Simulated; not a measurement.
# Bands by layer and vacuum level of bilayer T-MgI2, part 5 of 5

How far below the vacuum do the levels of bilayer T-MgI2 lie, and where along the normal do they sit?

DFT, PBE, plane-wave PAW, default files, scalar-relativistic (the session's first sound run).

So far. Step 4 (Layer-resolved bands, DOS and potential): The largest force component on a free atom is 0.098 eV/Å. The relaxation held a dispersion term that this run leaves out, so the two needn't agree; the term doesn't enter the levels.

**7. With RPBE**

This step: DFT, RPBE, plane-wave PAW, default files, scalar-relativistic.

System of this step: MgI2. The cell holds 6 atoms: 4 I and 2 Mg. Cell: a = 4.133 Å, b = 4.133 Å, c = 25.320 Å, α = 90.0°, β = 90.0°, γ = 120.0°. It derives from MgI2. How the cell was made: sheets cut from a layered crystal; 2 sheets. Regions: L1, 1 atom (1 I); L2, 1 atom (1 Mg); L3, 1 atom (1 I); rest, 3 atoms (2 I and 1 Mg). Vacuum lies along c.

The run is repeated with RPBE on the same cell, to see how much the levels hang on the functional.

input.yaml reads:

```yaml
crystal:
  lattice:
    - [4.1326979883, 0.0, 0.0]
    - [-2.0663489942, 3.579021444, 0.0]
    - [0.0, 0.0, 25.32]
  atoms:
    - { symbol: I, position: [0.3333333333, 0.6666666667, 0.7013936852] }
    - { symbol: Mg, position: [0.0, 0.0, 0.6350581282] }
    - { symbol: I, position: [0.6666666667, 0.3333333333, 0.5688549561] }
    - { symbol: I, position: [0.3333333333, 0.6666666667, 0.4311450439] }
    - { symbol: Mg, position: [0.0, 0.0, 0.3649418718] }
    - { symbol: I, position: [0.6666666667, 0.3333333333, 0.2986063148] }
kpoints:
  mp_grid: { grid: [6, 6, 1] }
scf:
  occupations: { method: fermi_dirac, width: 0.02 }
  n_extra_bands: 12
hamiltonian:
  xc: rpbe
  pseudopotentials: { kind: paw }
output:
  forces: true
  write_potential: true
  volumetric_format: []
  eigenstates:
    kpoints:
      - [0.33333333, 0.33333333, 0.0]
      - [0.31666667, 0.31666667, 0.0]
      - [0.3, 0.3, 0.0]
      - [0.28333333, 0.28333333, 0.0]
      - [0.26666667, 0.26666667, 0.0]
      - [0.25, 0.25, 0.0]
      # [... 40 more points ...]
      - [0.36666667, 0.26666667, 0.0]
      - [0.35, 0.3, 0.0]
    e_range: [-8.0, 6.0]
    unfold:
      supercell_matrix: [[1, 0, 0], [0, 1, 0], [0, 0, 1]]
      layers:
        axis: 3
        edges: [0.140629, 0.398043, 0.400563, 0.599437, 0.601956, 0.859371]
```

The run is started by

```bash
$ dft run input.yaml --threads 4 --pin off --max-ram 12288MiB --backend cpu --events-out ev --progress --plain --runs-dir out
```

Numbers of over 12 decimals in the logs are rounded to 6 here.

Output:

```text
[...]
Crystal: 6 atoms, lattice volume = 374.508 Å³
Basis set: ecut = 420 eV, 7189 PW (Γ), exchange–correlation on 60×60×360 points (8 copies of the dense FFT grid, shifted against one another)
Bands: 56, of which v1, the nominal top of the filled ones, is band 44 counted from 1 (43 counted from 0)
Symmetry: 12 space group operations
[...]
k-points: 7 of 36
[...]
SCF iter   1: F=—  HF=-33947.652039 eV  |F-HF|=—  |Δ(HF+E_count)|=         —  Δρ=1.43e-3  dr2=1.01e-2  ethr=1.77e-3  ⟨swp⟩=12.1  Hψ=2094  notcnv=0  defer=5
[...]
SCF iter   8: F=-33947.656418 eV  HF=-33947.656418 eV  |F-HF|=3.66e-9  |Δ(HF+E_count)|=   4.50e-7  Δρ=1.46e-6  dr2=2.11e-8  ethr=1.14e-10  ⟨swp⟩=20.7  Hψ=3299  notcnv=0
SCF 1 converged in 8 iterations: F = -33947.656418 eV  dr2 = 2.11e-8
[...]
SCF converged after 8 iterations
Free energy (F): -33947.656418 eV
[...]
Internal energy: -33947.656418 eV  (E = F + TS)
E sigma→0 (E₀):  -33947.656418 eV
Fermi energy:    1.732906 eV
[...]
--- Forces (eV/Å), atoms counted from 1 ---
  atom   1  I     -0.00000000     0.00000000     0.24560605
  atom   2  Mg     0.00000000    -0.00000000     0.03092344
  atom   3  I      0.00000000    -0.00000000    -0.02897244
  atom   4  I     -0.00000000     0.00000000     0.02897244
  atom   5  Mg    -0.00000000     0.00000000    -0.03092344
  atom   6  I      0.00000000    -0.00000000    -0.24560605
  max |Σ_I F_I| component: 1.81e-20 eV/Å
--- Band table (eV; the first three rows and the last of 7) ---
  k-point 0: bands = [... 40 lower, -0.1806, -0.1806, -0.1333, -0.1333, 3.9830, 4.4347, 4.9120, 4.9525, ... 8 higher]
  k-point 1: bands = [... 40 lower, -0.6919, -0.3952, -0.2888, -0.2097, 4.6801, 4.8054, 5.4248, 5.5290, ... 8 higher]
  k-point 2: bands = [... 40 lower, -0.8384, -0.6177, -0.5554, -0.4441, 3.9811, 4.1589, 5.2843, 5.5786, ... 8 higher]
  k-point 6: bands = [... 40 lower, -1.1305, -1.1305, -0.7836, -0.7836, 4.1530, 4.6158, 6.0440, 6.0440, ... 8 higher]
```

The job ended after 12 s (4 threads of Intel Xeon Platinum 8488C (Sapphire Rapids), shared host; peak memory 1 GiB).

Numbers from this step:

| Item | Value |
| --- | --- |
| free energy | -33947.6564 eV |
| Fermi energy | 1.733 eV |
| symmetry operations | 12 |
| gap on the k-mesh | 3.738 eV |
| ionisation potential, upper face | 6.276 eV |
| upper vacuum level less the lowest empty level (Kohn–Sham affinity) | 2.537 eV |
| ionisation potential, lower face | 6.276 eV |

A(k,E), total over k along the path and E. Zero: valence-band maximum.

Ten even steps from '0' (0.0 eV⁻¹) to '9' (12.6 eV⁻¹), each cell a mean:
```
222234432346565322222210023322
222112333211111232221221223222
000000122332123322222333320000
000001222112221111000001000000
122210000012121101210000002211
000000000000100000002222220000
000000000000000000000000000000
000000000000000000000000000000
000000000000000000000000000000
000000000000000000000000000000
000000000000000000000000000000
000000000001110000000000000000
001112245679998643333222110000
433234433531113554333434444344
012321233100000122222234443210
332222310000000001211000002333
442221111101110111122211112234
222222111111111111112222222222
000000000000000000000001100000
000000000000000000000000000000
000000000000000000000000000000
000000000000000000000000000000
```
Columns: k along the path (Å⁻¹) from 0 to 2.40; rows upwards: E (eV) from -5.83 to 7.07.

Peaks of A(k,E) at the labelled points: for each region the eleven nearest the zero at most, each over 6 % of that point's highest, and the highest may be left out; weight and spread sum the levels within three half widths or 0.3 eV, so near peaks share levels. Peaks of the spectral function, the first 40 of 98 rows:

```
point  weight on  E (eV)  A (1/eV)  weight near the peak  rms spread of levels (eV)
    K      total   -3.19     7.938                     2                      0.048
    K      total   -3.11      7.86                     2                      0.048
    K      total   -2.59     13.49                     4                      0.108
    K      total   -2.37      13.3                     4                      0.108
    K      total   -2.05     7.219                     2                      0.079
    K      total   -1.91     7.141                     2                      0.079
    K      total   -0.99     13.01                     2                          0
    K      total   -0.65     12.98                     2                          0
    K      total    4.29      6.46                     1                          0
    K      total    4.75     6.448                     1                          0
    K      total    6.19     12.42                     2                          0
    K        top   -3.19     2.297                 0.608                      0.048
    K        top   -3.11     2.486                 0.608                      0.048
    K        top   -2.59     3.533                 1.225                      0.107
    K        top   -2.37     4.662                 1.225                      0.107
    K        top   -2.05     2.141                  0.56                      0.079
    K        top   -1.91     1.913                  0.56                      0.079
    K        top   -0.99     4.286                 0.661                          0
    K        top   -0.65     3.732                 0.573                          0
    K        top    4.29     2.193                 0.339                          0
    K        top    4.75     2.463                 0.383                          0
    K        top    6.19     4.256                 0.685                          0
    K     middle   -3.19     3.226                 0.755                      0.048
    K     middle   -3.11     2.778                 0.755                      0.048
    K     middle   -2.59     6.228                   1.5                      0.105
    K     middle   -2.37     3.842                   1.5                      0.105
    K     middle   -2.05     2.877                  0.86                      0.079
    K     middle   -1.91     3.234                  0.86                      0.079
    K     middle   -0.99     4.286                 0.655                          0
    K     middle   -0.65      5.33                 0.825                          0
    K     middle    4.29     2.006                 0.311                          0
    K     middle    4.75     1.474                 0.227                          0
    K     middle    6.19       3.8                 0.613                          0
    Γ      total   -3.29     6.268                     1                          0
    Γ      total   -2.85     6.398                     1                          0
    Γ      total   -1.05     6.449                     1                          0
    Γ      total   -0.31     25.14                     7                      0.122
    Γ      total   -0.03     21.66                     7                      0.135
    Γ      total    4.13     6.272                     1                          0
    Γ      total    4.57     6.604                     1                          0
```

The planar mean, electrostatic potential oscillates, so the rows of the table below give means over windows of 1 Å about each position, cut where the curve ends. Its maxima inside the range that stand out by 2 % of the span (Å: eV): 8.6: -0.795, 10.0: -0.896, 12.7: 5.57, 15.3: -0.896, 16.7: -0.795. Its minima: 8.2: -1.61, 9.3: -4.73, 10.3: -1.61, 15.1: -1.61, 16.0: -4.73, 17.2: -1.61.

From the valence-band maximum. Table of planar mean, electrostatic potential by z; means over each step:

```
z (Å)  planar mean, electrostatic potential (eV)
    0                                       6.28
    1                                       6.28
    2                                       6.28
    3                                       6.28
    4                                       6.27
    5                                       6.24
    6                                       5.50
    7                                      0.820
    8                                     -0.992
    9                                      -3.04
   10                                      -1.59
   11                                     -0.419
   12                                       3.40
   13                                       4.81
   14                                      0.217
   15                                      -1.16
   16                                      -3.35
   17                                      -1.27
   18                                    -0.0969
   19                                       4.35
   20                                       6.17
   21                                       6.27
   22                                       6.28
   23                                       6.28
   24                                       6.28
   25                                       6.28
```

Levels are drawn here with a half width of 0.05 eV, so heights of A(k,E) don't compare between steps with other widths.

The two runs compared:

```
                                                                quantity  this run  base run  difference
                                   ionisation potential, upper face (eV)    6.2757    6.3364     -0.0607
upper vacuum level less the lowest empty level (Kohn–Sham affinity) (eV)    2.5372    2.7349      -0.198
                                                  gap on the k-mesh (eV)    3.7385    3.6014       0.137
```

The two runs differ clearly in the upper vacuum level less the lowest empty level (Kohn–Sham affinity): 2.54 eV against 2.73 eV.

**8. Maps in the surface zone**

This step: DFT, PBE, plane-wave PAW, default files, scalar-relativistic.

Analysers record intensity over the zone at fixed energy, so the same weights are taken on a square grid of wave vectors.

input.yaml, the sections that differ from step 7:

```yaml
hamiltonian:
  xc: pbe
  pseudopotentials: { kind: paw }
output:
  forces: true
  write_potential: true
  volumetric_format: []
  eigenstates:
    kpoints:
      - [0.2850374, -0.2616945, 0.0]
      - [0.3744077, -0.3063797, 0.0]
      - [0.463778, -0.3510648, 0.0]
      - [-0.4468516, -0.39575, 0.0]
      - [-0.3574813, -0.4404351, 0.0]
      - [-0.268111, -0.4851203, 0.0]
      # [... 75 more points ...]
      - [-0.0893703, 0.0446852, 0.0]
      - [0.0, 0.0, 0.0]
    e_range: [-3.0, 1.5]
    unfold:
      supercell_matrix: [[1, 0, 0], [0, 1, 0], [0, 0, 1]]
      layers:
        axis: 3
        edges: [0.140629, 0.398043, 0.400563, 0.599437, 0.601956, 0.859371]
# crystal, kpoints, scf: as in step 7
```

Output:

```text
[...]
Crystal: 6 atoms, lattice volume = 374.508 Å³
Basis set: ecut = 420 eV, 7189 PW (Γ), exchange–correlation on 60×60×360 points (8 copies of the dense FFT grid, shifted against one another)
Bands: 56, of which v1, the nominal top of the filled ones, is band 44 counted from 1 (43 counted from 0)
Symmetry: 12 space group operations
[...]
k-points: 7 of 36
[...]
SCF iter   1: F=—  HF=-33905.568465 eV  |F-HF|=—  |Δ(HF+E_count)|=         —  Δρ=5.77e-4  dr2=3.08e-3  ethr=1.77e-3  ⟨swp⟩=14.3  Hψ=2255  notcnv=0  defer=6
[...]
SCF iter   8: F=-33905.569335 eV  HF=-33905.569335 eV  |F-HF|=4.30e-9  |Δ(HF+E_count)|=   2.33e-8  Δρ=3.52e-7  dr2=7.20e-10  ethr=3.21e-11  ⟨swp⟩=11.0  Hψ=2316  notcnv=0
SCF 1 converged in 8 iterations: F = -33905.569335 eV  dr2 = 7.20e-10
[...]
SCF converged after 8 iterations
[...]
Free energy (F): -33905.569335 eV
[...]
Internal energy: -33905.569335 eV  (E = F + TS)
E sigma→0 (E₀):  -33905.569335 eV
Fermi energy:    1.589812 eV
[...]
--- Forces (eV/Å), atoms counted from 1 ---
  atom   1  I     -0.00000000     0.00000000     0.09791855
  atom   2  Mg     0.00000000    -0.00000000     0.02530894
  atom   3  I      0.00000000    -0.00000000     0.01046626
  atom   4  I     -0.00000000     0.00000000    -0.01046626
  atom   5  Mg    -0.00000000     0.00000000    -0.02530894
  atom   6  I      0.00000000    -0.00000000    -0.09791855
  max |Σ_I F_I| component: 1.39e-17 eV/Å
--- Band table (eV; the first three rows and the last of 7) ---
  k-point 0: bands = [... 40 lower, -0.2574, -0.2574, -0.2078, -0.2078, 3.7438, 4.2312, 4.7045, 4.7419, ... 8 higher]
  k-point 1: bands = [... 40 lower, -0.7708, -0.4714, -0.3663, -0.2838, 4.4757, 4.6139, 5.2740, 5.4167, ... 8 higher]
  k-point 2: bands = [... 40 lower, -0.9244, -0.6967, -0.6361, -0.5204, 3.7741, 3.9588, 5.0900, 5.4009, ... 8 higher]
  k-point 6: bands = [... 40 lower, -1.2235, -1.2235, -0.8646, -0.8646, 3.9452, 4.4308, 5.8663, 5.8663, ... 8 higher]
```

It took 17 s on 4 threads; peak memory 1.3 GiB.

This step gave:

* free energy: -33905.5693 eV
* Fermi energy: 1.590 eV
* gap on the k-mesh: 3.601 eV
* ionisation potential, upper face: 6.336 eV
* upper vacuum level less the lowest empty level (Kohn–Sham affinity): 2.735 eV
* ionisation potential, lower face: 6.336 eV

A(k, E = -0.30 eV), top over kx and ky. Zero: valence-band maximum; centre [0, 0, 0]; axes [1, 0, 0], [0, 1, 0].

Ten even steps from '0' (0.30 eV⁻¹) to '9' (2.77 eV⁻¹):
```
42000001210000024
42000000100000024
32000000100000023
42000001210000024
32100012321000123
10111224442211101
00013446464431000
00002447974420000
00012468986421000
00002447974420000
00013446464431000
10111224442211101
32100012321000123
42000001210000024
32000000100000023
42000000100000024
42000001210000024
```
Columns: kx (Å⁻¹) from -1.09 to 1.09; rows upwards: ky (Å⁻¹) from -1.09 to 1.09.

A(k, E = -0.80 eV), top over kx and ky. Zero: valence-band maximum; centre [0, 0, 0]; axes [1, 0, 0], [0, 1, 0].

Ten even steps from '0' (0.60 eV⁻¹) to '9' (1.67 eV⁻¹):
```
74565125552156547
77134556665543177
77134556665543177
74565224542256547
45666245554266654
55564597879546555
26744665956644762
35445798389754453
44219683038691244
35445798389754453
26744665956644762
55564597879546555
45666245554266654
74565224542256547
77134556665543177
77134556665543177
74565125552156547
```
Columns: kx (Å⁻¹) from -1.09 to 1.09; rows upwards: ky (Å⁻¹) from -1.09 to 1.09.

Levels are drawn here with a half width of 0.2 eV, so heights of A(k,E) don't compare between steps with other widths.

In the map at -0.30 eV the intensity peaks 0.00 Å⁻¹ from the map's centre (the map runs past the first zone), and 35 % of the points pass 30 % of that peak; the grid step of 0.14 Å⁻¹ is coarse against sharp contours.

**9. Summary of results**

```yaml
ionisation_potential: 6.34 eV
electron_affinity_kohn_sham: 2.73 eV
i_core_shifts_among_the_listed_atoms_from_the_last_listed_one: +0.00 to +0.03 eV
```

**Reading.** The valence top of bilayer T-MgI2 lies 6.34 eV below the vacuum and the lowest empty level 2.73 eV without spin–orbit coupling (5.97 and 2.72 eV with it). The gap on the path is indirect, from Γ to M. The scalar-relativistic gap is 0.11 eV wider than in the crystal as given, the usual direction, since the bands that disperse along the stacking narrow in few sheets; relaxation of the sheet may add to it. Core shifts: I +0.00 to +0.03 eV. At 21.2 eV the valence spectrum has its highest listed peaks within 9.75 eV at 0.7 eV (I 5p) and 2.9 eV (I 5p). At 1486.7 eV the valence spectrum has its highest listed peaks within 13 eV at 0.7 eV (I 5p), 2.9 eV (I 5p) and 11.3 eV (I 5s). The shell named is the one with most of the intensity, cross sections included, not always the one with most states there. In the main run, from 1486.7 eV towards hard X-rays the I 5s share grows by 14 points, as its cross section falls more slowly with photon energy than those of the shells it gains on. With spin-orbit coupling on, the ionisation potential moves from 6.34 to 5.97 eV. With RPBE, the ionisation potential moves from 6.34 to 6.28 eV. The affinity uses the Kohn–Sham gap, which is too small, so the true affinity is lower and the true ionisation potential usually higher.

[Logs are printed without paths, hosts, clocks, repeated set-up lines and the standing remarks that a program may print on its own settings, such as how far it seeks lower states.]

[Hosts, paths, dates, database ids (printed as entryN), source tags and the programs' standing remarks are cut or masked in the printed files.]

[Maps of the electrostatic potential energy from the program leave out the sawtooth potential of an applied field or a dipole correction, so their vacuum need not be flat; work functions include it.]
